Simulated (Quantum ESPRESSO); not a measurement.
# Al K-edge XANES of Al2O3 (Corundum, R-3c)

What does one-electron theory with a core hole give for the Al K edge of Al2O3 (Corundum, R-3c)?

Calculated with Quantum ESPRESSO 7.5; X-ray absorption near-edge structure, plane-wave PAW PBE, one-electron final states by a Lanczos continued fraction.

### 1. Set-up

It takes space group R-3c (No. 167, trigonal). The conventional cell has a = 4.760 Å, b = 4.760 Å, c = 12.996 Å, α = 90.00°, β = 90.00°, γ = 120.00°. Nearest to Al lie 6 O at 1.85 to 1.97 Å. Nearest to O lie 4 Al at 1.85 to 1.97 Å. Farther neighbours and most contacts between anions are not listed.

### 2. The field without a hole

A plain self-consistent run shows whether there is a gap, which decides the set-up of the core-hole run.

The PAW data sets are made with ld1.x, with reconstruction data.

Contents of scf.in:

```
&control
   calculation='scf', prefix='x', pseudo_dir='../pp', outdir='tmp', tprnfor=.true.
/
&system
   ibrav=0, nat=10, ntyp=3, nbnd=29
   ecutwfc=47, ecutrho=360
   occupations='smearing', smearing='mv', degauss=0.015
/
&electrons
   conv_thr=1.0e-07, electron_maxstep=120
   mixing_beta=0.5
/
ATOMIC_SPECIES
Al3 1.0 Al.pbe-nl-kjpaw.UPF
Al 1.0 Al.pbe-nl-kjpaw.UPF
O 1.0 O.pbe-n-kjpaw.UPF
CELL_PARAMETERS angstrom
  2.38025000 1.37423798 4.33186667
  -2.38025000 1.37423798 4.33186667
  0.00000000 -2.74847596 4.33186667
ATOMIC_POSITIONS crystal
Al3  0.85216000 0.85216000 0.85216000
Al   0.64784000 0.64784000 0.64784000
Al   0.14784000 0.14784000 0.14784000
Al   0.35216000 0.35216000 0.35216000
O    0.05668000 0.75000000 0.44332000
O    0.75000000 0.44332000 0.05668000
O    0.44332000 0.05668000 0.75000000
O    0.94332000 0.25000000 0.55668000
O    0.25000000 0.55668000 0.94332000
O    0.55668000 0.94332000 0.25000000
K_POINTS automatic
7 7 7 0 0 0
```

On the command line:

```console
$ OMP_NUM_THREADS=1 mpirun --oversubscribe --bind-to none -np 8 pw.x -nk 8 -in scf.in > scf.out
```

Log:

```text
     [... banner and references ...]
using ibrav=0 with symmetry is DISCOURAGED, use correct ibrav instead

     G-vector sticks info
     --------------------

     Using Slab Decomposition

     bravais-lattice index     =            0
     lattice parameter (alat)  =       9.6947  a.u.
     unit-cell volume          =     573.7299 (a.u.)^3
     number of atoms/cell      =           10
     number of atomic types    =            3
     number of electrons       =        48.00
     number of Kohn-Sham states=           29
     kinetic-energy cutoff     =      47.0000  Ry
     charge density cutoff     =     360.0000  Ry
     scf convergence threshold =      1.0E-07
     mixing beta               =       0.5000
     number of iterations used =            8  plain     mixing
     Exchange-correlation= SLA  PW   PBX  PBC
                           (   1   4   3   4   0   0   0)

     celldm(1)=   9.694717  celldm(2)=   0.000000  celldm(3)=   0.000000
     celldm(4)=   0.000000  celldm(5)=   0.000000  celldm(6)=   0.000000

     crystal axes: (cart. coord. in units of alat)
               a(1) = (   0.463966   0.267871   0.844382 )
               a(2) = (  -0.463966   0.267871   0.844382 )
               a(3) = (   0.000000  -0.535742   0.844382 )

     reciprocal axes: (cart. coord. in units 2 pi/alat)
               b(1) = (  1.077665  0.622190  0.394766 )
               b(2) = ( -1.077665  0.622190  0.394766 )
               b(3) = (  0.000000 -1.244380  0.394766 )

     PseudoPot. #1 for Al:     Pseudo is Projector augmented-wave + core cor, Zval =  3.0

     PseudoPot. #2 for Al:     Pseudo is Projector augmented-wave + core cor, Zval =  3.0

     ../pp/O.pbe-n-kjpaw.UPF
     Pseudo is Projector augmented-wave + core cor, Zval =  6.0
     Shape of augmentation charge: PSQ
     Using radial grid of 1095 points,  4 beta functions with:
                l(1) =   0
                l(2) =   0
                l(3) =   1
                l(4) =   1
     Q(r) pseudized with 0 coefficients

     atomic species   valence    mass     pseudopotential
     Al3               3.00     1.00000     Al( 1.00)
     Al                3.00     1.00000     Al( 1.00)
     O                 6.00     1.00000     O ( 1.00)

      3 Sym. Ops. (no inversion) found

   Cartesian axes

     site n.     atom                  positions (alat units)
         1        Al3    tau(   1) = (  -0.0000000   0.0000000   2.1586450  )
         2        Al     tau(   2) = (   0.0000000  -0.0000000   1.6410728  )
         3        Al     tau(   3) = (  -0.0000000  -0.0000000   0.3745002  )
         4        Al     tau(   4) = (   0.0000000   0.0000000   0.8920724  )
         5        O      tau(   5) = (  -0.3216770  -0.0214190   1.0554772  )
         6        O      tau(   6) = (   0.1422891   0.2892900   1.0554772  )
         7        O      tau(   7) = (   0.1793879  -0.2678710   1.0554772  )
         8        O      tau(   8) = (   0.3216770   0.0214190   1.4776680  )
         9        O      tau(   9) = (  -0.1422891  -0.2892900   1.4776680  )
        10        O      tau(  10) = (  -0.1793879   0.2678710   1.4776680  )

     number of k points=    60  Marzari-Vanderbilt smearing, width (Ry)=  0.0150
                       cart. coord. in units 2pi/alat
        k(    1) = (   0.0000000   0.0000000   0.0000000), wk =   0.0058309
        k(    2) = (   0.0000000  -0.1777686   0.0563952), wk =   0.0349854
        k(    3) = (   0.0000000  -0.3555372   0.1127903), wk =   0.0349854
        k(    4) = (   0.0000000  -0.5333057   0.1691855), wk =   0.0349854
        k(    5) = (  -0.1539521  -0.0888843   0.1127903), wk =   0.0349854
[...]
k(   58) = (   0.6158084  -0.1777686   0.2255807), wk =   0.0349854
        k(   59) = (  -0.1539521  -0.9777272  -0.1127903), wk =   0.0349854
        k(   60) = (  -0.1539521  -0.7999586  -0.1691855), wk =   0.0349854

     Dense  grid:    66169 G-vectors     FFT dimensions: (  60,  60,  60)

     Smooth grid:    25019 G-vectors     FFT dimensions: (  45,  45,  45)

     Initial potential from superposition of free atoms

     starting charge      47.9908, renormalised to      48.0000
     Starting wfcs are   40 randomized atomic wfcs
     Checking if some PAW data can be deallocated...

     per-process dynamical memory:    60.1 Mb

     Self-consistent Calculation

     iteration #  1     ecut=    47.00 Ry     beta= 0.50
     Davidson diagonalization with overlap
     ethr =  1.00E-02,  avg # of iterations =  2.7

     total energy              =    -408.10170740 Ry
     estimated scf accuracy    <       2.49722925 Ry

     iteration #  2     ecut=    47.00 Ry     beta= 0.50
     Davidson diagonalization with overlap
     ethr =  5.20E-03,  avg # of iterations =  2.6

     total energy              =    -409.20178237 Ry
     estimated scf accuracy    <       0.10148956 Ry

     iteration #  3     ecut=    47.00 Ry     beta= 0.50
     Davidson diagonalization with overlap
     ethr =  2.11E-04,  avg # of iterations = 11.5

     total energy              =    -409.26957992 Ry
     estimated scf accuracy    <       0.14420396 Ry

     iteration #  4     ecut=    47.00 Ry     beta= 0.50
     Davidson diagonalization with overlap
     ethr =  2.11E-04,  avg # of iterations =  8.9

     total energy              =    -409.25370621 Ry
     estimated scf accuracy    <       0.49741715 Ry

     iteration #  5     ecut=    47.00 Ry     beta= 0.50
     Davidson diagonalization with overlap
     ethr =  2.11E-04,  avg # of iterations =  5.0

     total energy              =    -409.31998206 Ry
     estimated scf accuracy    <       0.01111447 Ry

[...]
c_bands:  1 eigenvalues not converged
[...]
total energy              =    -409.33216869 Ry
[...]
iteration # 21     ecut=    47.00 Ry     beta= 0.50
     Davidson diagonalization with overlap
     ethr =  5.07E-09,  avg # of iterations =  1.4

     total energy              =    -409.33216871 Ry
     estimated scf accuracy    <       0.00000082 Ry

     iteration # 22     ecut=    47.00 Ry     beta= 0.50
     Davidson diagonalization with overlap
     ethr =  1.70E-09,  avg # of iterations =  2.1

     total energy              =    -409.33216862 Ry
     estimated scf accuracy    <       0.00000042 Ry

     iteration # 23     ecut=    47.00 Ry     beta= 0.50
     Davidson diagonalization with overlap
     ethr =  8.72E-10,  avg # of iterations =  4.6

     End of self-consistent calculation

          k = 0.0000 0.0000 0.0000 (  3173 PWs)   bands (ev):

   -11.5378  -9.2020  -8.9230  -8.9230  -8.6057  -8.6057   0.7962   1.7971
     2.1572   2.1572   3.2847   3.3807   3.3807   4.3841   4.7418   6.2840
     6.2840   6.4167   6.4167   7.2139   7.2139   7.6660   7.6660   7.7106
    13.9173  16.8643  18.4509  19.2510  19.4254

     [... bands of 59 further k-points ...]

     the Fermi energy is     8.7919 ev

!    total energy              =    -409.33216886 Ry
     total all-electron energy =     -2846.984632 Ry
     estimated scf accuracy    <       0.00000005 Ry
     smearing contrib. (-TS)   =       0.00000000 Ry
     internal energy E=F+TS    =    -409.33216886 Ry

     The total energy is F=E-TS. E is the sum of the following terms:
     one-electron contribution =     -34.38812155 Ry
     hartree contribution      =      54.14232967 Ry
     xc contribution           =     -56.72467055 Ry
     ewald contribution        =    -176.22994619 Ry
     one-center paw contrib.   =    -196.13176025 Ry

     convergence has been achieved in  23 iterations

     Forces acting on atoms (cartesian axes, Ry/au):

     atom    1 type  1   force =    -0.00000000   -0.00000000   -0.00194172
     atom    2 type  2   force =     0.00000000    0.00000000    0.00194204
     atom    3 type  2   force =    -0.00000000   -0.00000000    0.00194429
     atom    4 type  2   force =    -0.00000000    0.00000000   -0.00194427
     atom    5 type  3   force =    -0.00079501   -0.00137428    0.00000004
     atom    6 type  3   force =    -0.00079265    0.00137564    0.00000004
     atom    7 type  3   force =     0.00158767   -0.00000136    0.00000004
     atom    8 type  3   force =     0.00079379    0.00137345   -0.00000015
     atom    9 type  3   force =     0.00079255   -0.00137416   -0.00000015
     atom   10 type  3   force =    -0.00158633    0.00000071   -0.00000015

     Total force =     0.005497     Total SCF correction =     0.000058

     XML data file, charge density, pseudopotentials, collected wavefunctions

=------------------------------------------------------------------------------=
   JOB DONE.
=------------------------------------------------------------------------------=
```

Run time: 47 s. Hardware: 8 MPI ranks of Arm Neoverse V2, shared host; peak memory 0.12 GiB.

Absorbing atoms carry a label of their own (element plus a letter or digit), as the spectrum program needs them as separate species.

The mesh shows a gap of 6.21 eV, so the hole is first treated in a charged cell, without the excited electron.

### 3. Spectrum without a core hole, Al atom 1

This cheap baseline ignores the attraction of the hole: it shows the absorber's empty states as they are in the ground state.

The absorber has 3 O at 1.85 Å and 3 O at 1.97 Å (distorted octahedral, site symmetry 3).

Contents of xspectra.in:

```
&input_xspectra
   calculation='xanes_dipole', edge='K'
   prefix='x', outdir='tmp', xiabs=1, xe0=10.8139
   xonly_plot=.false., x_save_file='xanes.sav'
   xniter=3000, xcheck_conv=20, xerror=0.005
   xcoordcrys=.false., xepsilon(1)=1, xepsilon(2)=0, xepsilon(3)=0
/
&plot
   xnepoint=413, xemin=-10, xemax=45, terminator=.true., cut_occ_states=.true.
   xgamma=0.4
/
&pseudos
   filecore='../Al.wfc'
/
&cut_occ
   cut_desmooth=0.1, cut_stepl=0.05, cut_stepu=0.05, cut_ierror=1e-5
/
6 6 6 0 0 0
```

On the command line:

```console
$ OMP_NUM_THREADS=1 mpirun --oversubscribe --bind-to none -np 8 xspectra.x -nk 8 -in xspectra.in > xspectra.out
```

Log:

```text
     [... banner and references ...]
Reading input_file

     calculation: xanes_dipole

     xepsilon  [cartesian coordinates]:   1.000000   0.000000   0.000000

     xonly_plot: FALSE
        => complete calculation: Lanczos + spectrum plot

     filecore (core-wavefunction file): ../Al.wfc

     main plot parameters:
        cut_occ_states: TRUE
        gamma_mode:  constant
        -> using xgamma [eV]:  0.40
        xemin [eV]: -10.00
        xemax [eV]:  45.00
        xnepoint:  413
        xe0 [eV]:  10.813900 (energy zero read in input file)

[...]
Results of STEP 1 successfully written in x_save_file
     x_save_file name:
     ->  xanes.sav
     x_save_file version:  2

     ... End STEP 1 ...

     ... Begin STEP 2 ...

     The spectrum is calculated using the following parameters:
        xe0 [eV]:   10.8139
        the occupied states are elimintate from the spectrum
        xemin [eV]: -10.00
        xemax [eV]:  45.00
        xnepoint:  413
        constant broadening parameter [eV]:    0.400
        Core level energy [eV]:  -1559.
         (from electron binding energy of neutral atoms in X-ray data booklet)

     Cross-section successfully written in xanes.dat

     ... End STEP 2 ...

                                END JOB XSpectra
```

It took 76 s on 8 MPI ranks; peak memory 0.09 GiB; 10 min of CPU time.

The Al K spectrum, Al atom 1, no core hole (energy from the lowest empty level; intensity scaled to a mean of 1 over the first 20 eV; the points at xe0, where the cut of filled states can leave a spike, are interpolated; polarised curves are means over the symmetry-equivalent atoms):

```tsv
E (eV)	isotropic	ε ⊥ c	ε ∥ c
-2.0	0.02	0.02	0.03
-1.4	0.03	0.03	0.03
-0.8	0.03	0.03	0.04
-0.2	0.04	0.04	0.04
0.4	0.05	0.05	0.05
1.0	0.07	0.06	0.07
1.6	0.10	0.09	0.11
2.2	0.15	0.14	0.18
2.8	0.30	0.28	0.33
3.4	0.58	0.56	0.63
4.0	0.74	0.70	0.81
4.6	0.80	0.72	0.94
5.2	0.83	0.73	1.01
5.8	0.84	0.78	0.97
6.4	1.01	0.98	1.07
7.0	1.19	1.18	1.22
7.6	1.23	1.25	1.17
8.2	1.53	1.50	1.58
8.8	2.29	2.14	2.59
9.4	2.11	1.68	2.97
10.0	1.66	1.31	2.36
10.6	1.47	1.58	1.25
11.2	1.51	1.84	0.87
11.8	1.52	1.91	0.73
12.4	1.28	1.56	0.72
13.0	1.05	1.24	0.66
13.6	1.19	1.36	0.85
14.2	1.30	1.45	1.02
14.8	1.10	1.22	0.88
15.4	1.01	1.08	0.86
16.0	1.09	1.04	1.18
16.6	1.02	0.90	1.25
17.2	0.92	0.81	1.14
17.8	0.91	0.74	1.26
18.4	0.83	0.73	1.05
19.0	0.78	0.71	0.94
19.6	0.65	0.56	0.83
20.2	0.58	0.50	0.73
20.8	0.63	0.56	0.77
21.4	0.76	0.70	0.89
22.0	0.75	0.72	0.82
22.6	0.76	0.76	0.78
23.2	0.79	0.81	0.73
23.8	0.73	0.77	0.66
24.4	0.69	0.74	0.61
25.0	0.72	0.77	0.61
25.6	0.69	0.77	0.54
26.2	0.66	0.73	0.51
26.8	0.59	0.65	0.47
27.4	0.52	0.60	0.34
28.0	0.56	0.67	0.33
28.6	0.57	0.68	0.33
29.2	0.62	0.74	0.37
29.8	0.63	0.73	0.44
30.4	0.62	0.67	0.53
31.0	0.65	0.65	0.65
31.6	0.66	0.67	0.64
```

Main maxima below 24 eV (height): 8.9 eV (2.31), 11.6 eV (1.57), 14.0 eV (1.32), 16.1 eV (1.10) and 23.1 eV (0.79). A K edge sees empty p states on the absorber.

### 4. Another broadening

The final state's lifetime shortens with energy, so measured features broaden above the edge; the saved Lanczos coefficients are redrawn with a width that grows.

Contents of xspectra_plot.in:

```
&input_xspectra
   calculation='xanes_dipole', edge='K'
   prefix='x', outdir='tmp', xiabs=1, xe0=10.8139
   xonly_plot=.true., x_save_file='xanes.sav'
   xniter=3000, xcheck_conv=20, xerror=0.005
   xcoordcrys=.false., xepsilon(1)=1, xepsilon(2)=0, xepsilon(3)=0
/
&plot
   xnepoint=413, xemin=-10, xemax=45, terminator=.true., cut_occ_states=.true.
   gamma_mode='variable', gamma_energy(1)=4, gamma_energy(2)=25, gamma_value(1)=0.3, gamma_value(2)=2.5
/
&pseudos
   filecore='../Al.wfc'
/
&cut_occ
   cut_desmooth=0.1, cut_stepl=0.05, cut_stepu=0.05, cut_ierror=1e-5
/
6 6 6 0 0 0
```

On the command line:

```console
$ OMP_NUM_THREADS=1 xspectra.x -in xspectra_plot.in > xspectra_plot.out
```

Log:

```text
     [... banner and references ...]
Reading input_file
     -------------------------------------------------------------------------

     calculation: xanes_dipole

     xonly_plot: TRUE
        => only the spectrum plot

     main plot parameters:
        cut_occ_states: TRUE
        gamma_mode:  variable
        -> first, constant up to point ( 4.00, 0.30) [eV]
        -> then, linear up to point (25.00, 2.50) [eV]
        -> finally, constant up to xemax
        xemin [eV]: -10.00
        xemax [eV]:  45.00
        xnepoint:  413
[...]
xemin [eV]: -10.00
        xemax [eV]:  45.00
        xnepoint:  413
        energy-dependent broadening parameter:
         -> first, constant up to point ( 4.00, 0.30) [eV]
         -> then, linear up to point (25.00, 2.50) [eV]
         -> finally, constant up to xemax
        Core level energy [eV]:  -1559.
         (from electron binding energy of neutral atoms in X-ray data booklet)

     Cross-section successfully written in xanes.dat

     -------------------------------------------------------------------------
                                END JOB XSpectra
     -------------------------------------------------------------------------
[key lines of the parts left out:]
Fermi level [eV]:   7.7106
```

It took 5.7 s on 1 MPI rank; peak memory 0.05 GiB.

With a Lorentzian half width 0.3 eV up to 4 eV, rising linearly to 2.5 eV at 25 eV (counted from xe0, 3.1 eV below the zero used here), the maxima are 9.1 eV (1.78).

### 5. Cell without a hole, the energy reference

The photon energy needs a difference of total energies, so the cell and mesh of the coming hole run are first run without a hole.

Contents of scf.in:

```
&control
   calculation='scf', prefix='x', pseudo_dir='../pp', outdir='tmp', tprnfor=.true.
/
&system
   ibrav=0, nat=10, ntyp=2, nbnd=28
   ecutwfc=47, ecutrho=360
   occupations='fixed'
/
&electrons
   conv_thr=1.0e-07, electron_maxstep=120
   mixing_beta=0.5
/
ATOMIC_SPECIES
Al 1.0 Al.pbe-nl-kjpaw.UPF
O 1.0 O.pbe-n-kjpaw.UPF
CELL_PARAMETERS angstrom
  -2.38025000 4.12271393 0.00000000
  2.38025000 4.12271393 0.00000000
  -2.38025000 -1.37423798 -4.33186667
ATOMIC_POSITIONS crystal
Al   0.85216000 0.29568000 0.44352000
Al   0.64784000 0.70432000 0.05648000
Al   0.14784000 0.70432000 0.55648000
Al   0.35216000 0.29568000 0.94352000
O    0.75000000 0.80668000 0.75000000
O    0.44332000 0.50000000 0.75000000
O    0.05668000 0.19332000 0.75000000
O    0.25000000 0.19332000 0.25000000
O    0.55668000 0.50000000 0.25000000
O    0.94332000 0.80668000 0.25000000
K_POINTS automatic
5 5 5 0 0 0
```

On the command line:

```console
$ OMP_NUM_THREADS=1 mpirun --oversubscribe --bind-to none -np 8 pw.x -nk 8 -in scf.in > scf.out
```

Log:

```text
     [... banner and references ...]
[banner, memory and clock lines left out]
using ibrav=0 with symmetry is DISCOURAGED, use correct ibrav instead

     G-vector sticks info

     bravais-lattice index     =            0
     lattice parameter (alat)  =       8.9960  a.u.
     unit-cell volume          =     573.7299 (a.u.)^3
     number of atoms/cell      =           10
     number of atomic types    =            2
     number of electrons       =        48.00
[...]
Forces acting on atoms (cartesian axes, Ry/au):

     atom    1 type  1   force =     0.00000000   -0.00000000   -0.00194209
     atom    2 type  1   force =     0.00000000    0.00000000    0.00194209
     atom    3 type  1   force =    -0.00000000    0.00000000    0.00194209
[...]
atom    9 type  2   force =     0.00078725   -0.00136355    0.00000000
     atom   10 type  2   force =    -0.00157450    0.00000000    0.00000000

     Total force =     0.005474     Total SCF correction =     0.000006

     XML data file, charge density, pseudopotentials, collected wavefunctions
[key lines of the parts left out:]
!    total energy              =    -409.33216727 Ry
convergence has been achieved in  26 iterations
```

Elapsed: 23 s, on 8 MPI ranks; peak memory 0.11 GiB; 3.1 min of CPU time.

Reference energy: -38735.199 eV with the cores included.

(Part 1 of 4 ends here.)

[Banner, clock and machine lines of the logs are left out without a mark of their own.]

[Logs are printed without paths, hosts, clocks, repeated set-up lines and the standing remarks that a program may print on its own settings, such as how far it seeks lower states.]

[Hosts, paths, dates, database ids (printed as entryN), source tags and the programs' standing remarks are cut or masked in the printed files.]

[Lists of maxima count a maximum above −3 eV only where it reaches 4 % of the highest in the window and stands out from its surroundings by 2 % of it (1.5 % where it reaches 55 %); shoulders and weaker maxima are passed over, and of the rest the first, up to two pre-edge ones and the few strongest are named.]
